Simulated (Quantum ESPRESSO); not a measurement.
# Ni3Pt: which magnetic order is lowest, part 2 of 2

Wanted: the moments of Ni3Pt and the energy of each order that was tried.

Quantum ESPRESSO 7.5; PBE; plane waves with GBRV 1.5 PBE potentials, no spin-orbit coupling.

So far, absolute magnetization (μB): step 2 (run 1 (ferro +++)) 2.72.

## (4) Run 3 (antiferro q=(1/2,1/2,1/2) +−+−+−)

The cell is doubled to 8 atoms to hold this order.

Input file pw.in:

```
&CONTROL
  calculation = 'scf'
  prefix = 'pwscf'
  outdir = './tmp'
  pseudo_dir = './pseudo'
  disk_io = 'nowf'
/
&SYSTEM
  ibrav = 0
  celldm(1) = 8
  nat = 8
  ntyp = 3
  ecutwfc = 40
  ecutrho = 280
  nbnd = 85
  occupations = 'smearing'
  smearing = 'fd'
  degauss = 0.00367493
  nspin = 2
  starting_magnetization(1) = 0.0556
  starting_magnetization(2) = -0.0556
  starting_magnetization(3) = 0
/
&ELECTRONS
  conv_thr = 1.6d-08
  electron_maxstep = 150
  mixing_beta = 0.3
/
ATOMIC_SPECIES
Ni1    58.6934 ni_pbe_v1.4.uspp.F.UPF
Ni2    58.6934 ni_pbe_v1.4.uspp.F.UPF
Pt    195.0840 pt_pbe_v1.4.uspp.F.UPF
CELL_PARAMETERS alat
   1.7123596383785    0.0000000000000    0.0000000000000
   0.8561798191892    0.8561798191892    0.0000000000000
   0.8561798191892    0.0000000000000    0.8561798191892
ATOMIC_POSITIONS crystal
Ni1     0.0000000000    0.0000000000    0.5000000000
Ni2     0.5000000000    0.0000000000    0.5000000000
Ni1     0.5000000000    0.5000000000    0.5000000000
Ni2     0.0000000000    0.5000000000    0.5000000000
Ni1     0.0000000000    0.5000000000    0.0000000000
Ni2     0.5000000000    0.5000000000    0.0000000000
Pt      0.0000000000    0.0000000000    0.0000000000
Pt      0.5000000000    0.0000000000    0.0000000000
K_POINTS automatic
4 8 8 0 0 0
```

The run is started by

```bash
$ OMP_NUM_THREADS=1 mpirun -n 4 pw.x -nk 4 -in pw.in > pw.out
```

What it wrote:

```text
     [... lines left out ...]
Program PWSCF v.7.5 starts
     [... lines left out ...]
     number of atoms/cell      =            8
     [... lines left out ...]
     number of electrons       =       140.00
     number of Kohn-Sham states=           85
     kinetic-energy cutoff     =      40.0000  Ry
     charge density cutoff     =     280.0000  Ry
     scf convergence threshold =      1.6E-08
     [... lines left out ...]
     12 Sym. Ops., with inversion, found
     [... lines left out ...]
     number of k points=    35  Fermi-Dirac smearing, width (Ry)=  0.0037
     [... lines left out ...]
     iteration # 23     ecut=    40.00 Ry     beta= 0.30
     [... lines left out ...]
     Magnetic moment per site  (integrated on atomic sphere of radius R)
     atom   1 (R=0.250)  charge= 16.8626  magn=  0.2786
     atom   2 (R=0.250)  charge= 16.8627  magn= -0.2787
     atom   3 (R=0.250)  charge= 16.8627  magn=  0.2786
     atom   4 (R=0.250)  charge= 16.8626  magn= -0.2787
     atom   5 (R=0.250)  charge= 16.8626  magn=  0.2786
     atom   6 (R=0.250)  charge= 16.8627  magn= -0.2787
     atom   7 (R=0.250)  charge= 13.3999  magn= -0.0021
     atom   8 (R=0.250)  charge= 13.4001  magn=  0.0020
     [... lines left out ...]
     the Fermi energy is    19.3214 ev
!    total energy              =   -2481.07844696 Ry
     estimated scf accuracy    <          9.7E-09 Ry
     smearing contrib. (-TS)   =      -0.01262613 Ry
     [... lines left out ...]
     total magnetization       =    -0.00 Bohr mag/cell
     absolute magnetization    =     1.81 Bohr mag/cell
     convergence has been achieved in  23 iterations
```

It took 2.4 min on 4 MPI ranks of Intel Xeon Platinum 8488C (Sapphire Rapids), shared host; peak memory 0.83 GiB.

Spin moment in the atom's sphere by atom:

| atom | spin moment in the atom's sphere (μB) |
| --- | --- |
| Ni1 | 0.279 |
| Ni2 | -0.279 |
| Ni3 | 0.279 |
| Ni4 | -0.279 |
| Ni5 | 0.279 |
| Ni6 | -0.279 |
| Pt7 | -0.002 |
| Pt8 | 0.002 |

Read from the output:

```
smearing term TS       : 0.1718 eV
magnetization          : 0 μB
absolute magnetization : 1.808 μB
final state            : antiferromagnetic
```

## (5) Run 4, typed as antiferro q=(0,1/2,1/2) +−+−+−

This order needs a doubled cell of 8 atoms.

Input file pw.in:

```
&CONTROL
  calculation = 'scf'
  prefix = 'pwscf'
  outdir = './tmp'
  pseudo_dir = './pseudo'
  disk_io = 'nowf'
/
&SYSTEM
  ibrav = 0
  celldm(1) = 8
  nat = 8
  ntyp = 3
  ecutwfc = 40
  ecutrho = 280
  nbnd = 85
  occupations = 'smearing'
  smearing = 'fd'
  degauss = 0.00367493
  nspin = 2
  starting_magnetization(1) = 0.0556
  starting_magnetization(2) = -0.0556
  starting_magnetization(3) = 0
/
&ELECTRONS
  conv_thr = 1.6d-08
  electron_maxstep = 150
  mixing_beta = 0.3
/
ATOMIC_SPECIES
Ni1    58.6934 ni_pbe_v1.4.uspp.F.UPF
Ni2    58.6934 ni_pbe_v1.4.uspp.F.UPF
Pt    195.0840 pt_pbe_v1.4.uspp.F.UPF
CELL_PARAMETERS alat
   0.8561798191892    0.0000000000000    0.0000000000000
   0.0000000000000    1.7123596383785    0.0000000000000
   0.0000000000000    0.8561798191892    0.8561798191892
ATOMIC_POSITIONS crystal
Ni1     0.5000000000    0.7500000000    0.5000000000
Ni2     0.5000000000    0.2500000000    0.5000000000
Ni1     0.0000000000    0.0000000000    0.5000000000
Ni2     0.0000000000    0.5000000000    0.5000000000
Ni1     0.5000000000    0.2500000000    0.0000000000
Ni2     0.5000000000    0.7500000000    0.0000000000
Pt      0.0000000000    0.0000000000    0.0000000000
Pt      0.0000000000    0.5000000000    0.0000000000
K_POINTS automatic
8 4 8 0 0 0
```

What it wrote:

```text
     [... lines left out ...]
Program PWSCF v.7.5 starts
     [... lines left out ...]
     number of atoms/cell      =            8
     [... lines left out ...]
     number of electrons       =       140.00
     number of Kohn-Sham states=           85
     kinetic-energy cutoff     =      40.0000  Ry
     charge density cutoff     =     280.0000  Ry
     scf convergence threshold =      1.6E-08
     [... lines left out ...]
      4 Sym. Ops. (no inversion) found
     [... lines left out ...]
     number of k points=    65  Fermi-Dirac smearing, width (Ry)=  0.0037
     [... lines left out ...]
     iteration # 54     ecut=    40.00 Ry     beta= 0.30
     [... lines left out ...]
     Magnetic moment per site  (integrated on atomic sphere of radius R)
     atom   1 (R=0.250)  charge= 16.8638  magn= -0.0021
     atom   2 (R=0.250)  charge= 16.8639  magn=  0.0024
     atom   3 (R=0.250)  charge= 16.8636  magn= -0.0009
     atom   4 (R=0.250)  charge= 16.8640  magn=  0.0010
     atom   5 (R=0.250)  charge= 16.8638  magn= -0.0021
     atom   6 (R=0.250)  charge= 16.8639  magn=  0.0024
     atom   7 (R=0.250)  charge= 13.3967  magn=  0.0000
     atom   8 (R=0.250)  charge= 13.3974  magn=  0.0000
     [... lines left out ...]
     the Fermi energy is    19.3132 ev
!    total energy              =   -2481.07815118 Ry
     estimated scf accuracy    <          6.5E-09 Ry
     smearing contrib. (-TS)   =      -0.01358103 Ry
     [... lines left out ...]
     total magnetization       =     0.00 Bohr mag/cell
     absolute magnetization    =     0.01 Bohr mag/cell
     convergence has been achieved in  54 iterations
```

Elapsed: 9.4 min, on 4 MPI ranks; peak memory 1 GiB; 37 min of CPU time.

Numbers from this step:

* smearing term TS: 0.1848 eV
* magnetization: 0 μB
* absolute magnetization: 0.012 μB
* final state: non-magnetic
* largest moment: 0 μB

## (6) Run 5 (antiferro q=(0,0,1/2) +−−++−)

The cell is doubled to 8 atoms to hold this order.

Input file pw.in:

```
&CONTROL
  calculation = 'scf'
  prefix = 'pwscf'
  outdir = './tmp'
  pseudo_dir = './pseudo'
  disk_io = 'nowf'
/
&SYSTEM
  ibrav = 0
  celldm(1) = 8
  nat = 8
  ntyp = 3
  ecutwfc = 40
  ecutrho = 280
  nbnd = 85
  occupations = 'smearing'
  smearing = 'fd'
  degauss = 0.00367493
  nspin = 2
  starting_magnetization(1) = 0.0556
  starting_magnetization(2) = -0.0556
  starting_magnetization(3) = 0
/
&ELECTRONS
  conv_thr = 1.6d-08
  electron_maxstep = 150
  mixing_beta = 0.3
/
ATOMIC_SPECIES
Ni1    58.6934 ni_pbe_v1.4.uspp.F.UPF
Ni2    58.6934 ni_pbe_v1.4.uspp.F.UPF
Pt    195.0840 pt_pbe_v1.4.uspp.F.UPF
CELL_PARAMETERS alat
   0.8561798191892    0.0000000000000    0.0000000000000
   0.0000000000000    0.8561798191892    0.0000000000000
   0.0000000000000    0.0000000000000    1.7123596383785
ATOMIC_POSITIONS crystal
Ni1     0.5000000000    0.0000000000    0.2500000000
Ni2     0.5000000000    0.0000000000    0.7500000000
Ni2     0.0000000000    0.5000000000    0.2500000000
Ni1     0.0000000000    0.5000000000    0.7500000000
Ni1     0.5000000000    0.5000000000    0.0000000000
Ni2     0.5000000000    0.5000000000    0.5000000000
Pt      0.0000000000    0.0000000000    0.0000000000
Pt      0.0000000000    0.0000000000    0.5000000000
K_POINTS automatic
8 8 4 0 0 0
```

What it wrote:

```text
     [... lines left out ...]
Program PWSCF v.7.5 starts
     [... lines left out ...]
     number of atoms/cell      =            8
     [... lines left out ...]
     number of electrons       =       140.00
     number of Kohn-Sham states=           85
     kinetic-energy cutoff     =      40.0000  Ry
     charge density cutoff     =     280.0000  Ry
     scf convergence threshold =      1.6E-08
     [... lines left out ...]
      8 Sym. Ops. (no inversion) found
     [... lines left out ...]
     number of k points=    45  Fermi-Dirac smearing, width (Ry)=  0.0037
     [... lines left out ...]
     iteration # 49     ecut=    40.00 Ry     beta= 0.30
     [... lines left out ...]
     Magnetic moment per site  (integrated on atomic sphere of radius R)
     atom   1 (R=0.250)  charge= 16.8638  magn=  0.0034
     atom   2 (R=0.250)  charge= 16.8638  magn= -0.0035
     atom   3 (R=0.250)  charge= 16.8638  magn= -0.0035
     atom   4 (R=0.250)  charge= 16.8638  magn=  0.0034
     atom   5 (R=0.250)  charge= 16.8635  magn= -0.0009
     atom   6 (R=0.250)  charge= 16.8642  magn=  0.0006
     atom   7 (R=0.250)  charge= 13.3964  magn= -0.0001
     atom   8 (R=0.250)  charge= 13.3979  magn=  0.0000
     [... lines left out ...]
     the Fermi energy is    19.3132 ev
!    total energy              =   -2481.07815189 Ry
     estimated scf accuracy    <       0.00000001 Ry
     smearing contrib. (-TS)   =      -0.01358080 Ry
     [... lines left out ...]
     total magnetization       =    -0.00 Bohr mag/cell
     absolute magnetization    =     0.02 Bohr mag/cell
     convergence has been achieved in  49 iterations
```

Run time: 5.4 min. Hardware: 4 MPI ranks; peak memory 0.85 GiB; 21 min of CPU time.

Read from the output:

```yaml
smearing_term_ts: 0.1848 eV
magnetization: 0 μB
absolute_magnetization: 0.017 μB
final_state: non-magnetic
largest_moment: 0 μB
```

## (7) Run 6, typed as ferri ++−

Input file pw.in:

```
&CONTROL
  calculation = 'scf'
  prefix = 'pwscf'
  outdir = './tmp'
  pseudo_dir = './pseudo'
  disk_io = 'nowf'
/
&SYSTEM
  ibrav = 0
  celldm(1) = 8
  nat = 4
  ntyp = 3
  ecutwfc = 40
  ecutrho = 280
  nbnd = 45
  occupations = 'smearing'
  smearing = 'fd'
  degauss = 0.00367493
  nspin = 2
  starting_magnetization(1) = 0.0556
  starting_magnetization(2) = -0.0556
  starting_magnetization(3) = 0
/
&ELECTRONS
  conv_thr = 8d-09
  electron_maxstep = 150
  mixing_beta = 0.3
/
ATOMIC_SPECIES
Ni1    58.6934 ni_pbe_v1.4.uspp.F.UPF
Ni2    58.6934 ni_pbe_v1.4.uspp.F.UPF
Pt    195.0840 pt_pbe_v1.4.uspp.F.UPF
CELL_PARAMETERS alat
   0.8561798191892    0.0000000000000    0.0000000000000
   0.0000000000000    0.8561798191892    0.0000000000000
   0.0000000000000    0.0000000000000    0.8561798191892
ATOMIC_POSITIONS crystal
Ni1     0.5000000000    0.0000000000    0.5000000000
Ni1     0.0000000000    0.5000000000    0.5000000000
Ni2     0.5000000000    0.5000000000    0.0000000000
Pt      0.0000000000    0.0000000000    0.0000000000
K_POINTS automatic
8 8 8 0 0 0
```

What it wrote:

```text
     [... lines left out ...]
Program PWSCF v.7.5 starts
     [... lines left out ...]
     number of atoms/cell      =            4
     [... lines left out ...]
     number of electrons       =        70.00
     number of Kohn-Sham states=           45
     kinetic-energy cutoff     =      40.0000  Ry
     charge density cutoff     =     280.0000  Ry
     scf convergence threshold =      8.0E-09
     [... lines left out ...]
     16 Sym. Ops., with inversion, found
     [... lines left out ...]
     number of k points=    75  Fermi-Dirac smearing, width (Ry)=  0.0037
     [... lines left out ...]
     iteration # 28     ecut=    40.00 Ry     beta= 0.30
     [... lines left out ...]
     Magnetic moment per site  (integrated on atomic sphere of radius R)
     atom   1 (R=0.250)  charge= 16.8636  magn=  0.0003
     atom   2 (R=0.250)  charge= 16.8636  magn=  0.0003
     atom   3 (R=0.250)  charge= 16.8637  magn= -0.0009
     atom   4 (R=0.250)  charge= 13.3968  magn= -0.0001
     [... lines left out ...]
     the Fermi energy is    19.3132 ev
!    total energy              =   -1240.53907632 Ry
     estimated scf accuracy    <          7.7E-09 Ry
     smearing contrib. (-TS)   =      -0.00679049 Ry
     [... lines left out ...]
     total magnetization       =    -0.00 Bohr mag/cell
     absolute magnetization    =     0.00 Bohr mag/cell
     convergence has been achieved in  28 iterations
```

Run time: 61 s. Hardware: 4 MPI ranks; peak memory 0.5 GiB.

Numbers from this step:

```yaml
smearing_term_ts: 0.09239 eV
magnetization: 0 μB
absolute_magnetization: 0 μB
final_state: non-magnetic
largest_moment: 0 μB
```

## (8) Run 7 (no spin polarisation)

Input file pw.in:

```
&CONTROL
  calculation = 'scf'
  prefix = 'pwscf'
  outdir = './tmp'
  pseudo_dir = './pseudo'
  disk_io = 'nowf'
/
&SYSTEM
  ibrav = 0
  celldm(1) = 8
  nat = 4
  ntyp = 2
  ecutwfc = 40
  ecutrho = 280
  nbnd = 45
  occupations = 'smearing'
  smearing = 'fd'
  degauss = 0.00367493
/
&ELECTRONS
  conv_thr = 8d-09
  electron_maxstep = 150
  mixing_beta = 0.3
/
ATOMIC_SPECIES
Ni     58.6934 ni_pbe_v1.4.uspp.F.UPF
Pt    195.0840 pt_pbe_v1.4.uspp.F.UPF
CELL_PARAMETERS alat
   0.8561798191892    0.0000000000000    0.0000000000000
   0.0000000000000    0.8561798191892    0.0000000000000
   0.0000000000000    0.0000000000000    0.8561798191892
ATOMIC_POSITIONS crystal
Ni      0.5000000000    0.0000000000    0.5000000000
Ni      0.0000000000    0.5000000000    0.5000000000
Ni      0.5000000000    0.5000000000    0.0000000000
Pt      0.0000000000    0.0000000000    0.0000000000
K_POINTS automatic
8 8 8 0 0 0
```

What it wrote:

```text
     [... lines left out ...]
Program PWSCF v.7.5 starts
     [... lines left out ...]
     number of atoms/cell      =            4
     [... lines left out ...]
     number of electrons       =        70.00
     number of Kohn-Sham states=           45
     kinetic-energy cutoff     =      40.0000  Ry
     charge density cutoff     =     280.0000  Ry
     scf convergence threshold =      8.0E-09
     [... lines left out ...]
     48 Sym. Ops., with inversion, found
     [... lines left out ...]
     number of k points=    35  Fermi-Dirac smearing, width (Ry)=  0.0037
     [... lines left out ...]
     iteration # 13     ecut=    40.00 Ry     beta= 0.30
     [... lines left out ...]
     the Fermi energy is    19.3132 ev
!    total energy              =   -1240.53908537 Ry
     estimated scf accuracy    <          1.1E-09 Ry
     smearing contrib. (-TS)   =      -0.00679045 Ry
     [... lines left out ...]
     convergence has been achieved in  13 iterations
```

Elapsed: 9 s, on 4 MPI ranks; peak memory 0.36 GiB; 35 s of CPU time.

This step gave:

* smearing term TS: 0.09239 eV
* final state: non-magnetic (no spin polarisation)

## (9) The states side by side

An order is kept where moments of 0.15 μB or more survive with the typed signs; meshes match where a doubled cell samples the same k points as the first cell.

Orders:

| start | final state | typed order kept | energy over the lowest (meV a seeded atom) | largest site moment (μB) | net moment (μB a cell of the first run) | mesh matched | CPU time (s) |
| --- | --- | --- | --- | --- | --- | --- | --- |
| ferro +++ | ferromagnetic | yes | 0 | 0.7306 | 2.42 | yes | 91.53 |
| antiferro q=(0,0,1/2) +-+-+- | antiferromagnetic | no | 44.49 | 0.2716 | 6.78e-4 | yes | 931.1 |
| antiferro q=(1/2,1/2,1/2) +-+-+- | antiferromagnetic | yes | 44.47 | 0.2787 | 0 | yes | 580.1 |
| antiferro q=(0,1/2,1/2) +-+-+- | non-magnetic | no | 45.14 | 0.002368 | 0 | yes | 2243 |
| antiferro q=(0,0,1/2) +--++- | non-magnetic | no | 45.14 | 0.003545 | 0 | yes | 1288 |
| ferri ++- | non-magnetic | no | 45.14 | 8.72e-4 | 0 | yes | 243.1 |
| no spin polarisation | non-magnetic | - | 45.1 | 0 | 0 | yes | 34.77 |

## (10) Summary of results

```
lowest state found      : ferromagnetic (from ferro +++)
largest site moment     : 0.731 μB
next state with moments : antiferromagnetic, 44.5 meV a seeded atom higher
state without moments   : 45.1 meV a seeded atom higher
```

**Reading.** 3 starts lost their moments. 1 start left the typed signs, so such an energy belongs to the state reached, not the one typed. Only these 7 starts were compared; other wavevectors, canted and longer-period orders were not.

[Logs and program files are shortened in this print: banners, set-up blocks, solver, clock and traceback lines can be left out without a mark of their own.]

[Logs are printed without paths, hosts, clocks, repeated set-up lines and the standing remarks that a program may print on its own settings, such as how far it seeks lower states.]

[Hosts, paths, dates, database ids (printed as entryN), source tags and the programs' standing remarks are cut or masked in the printed files.]

[Where a cell is said to come from a database of computed structures, the database is the Materials Project.]
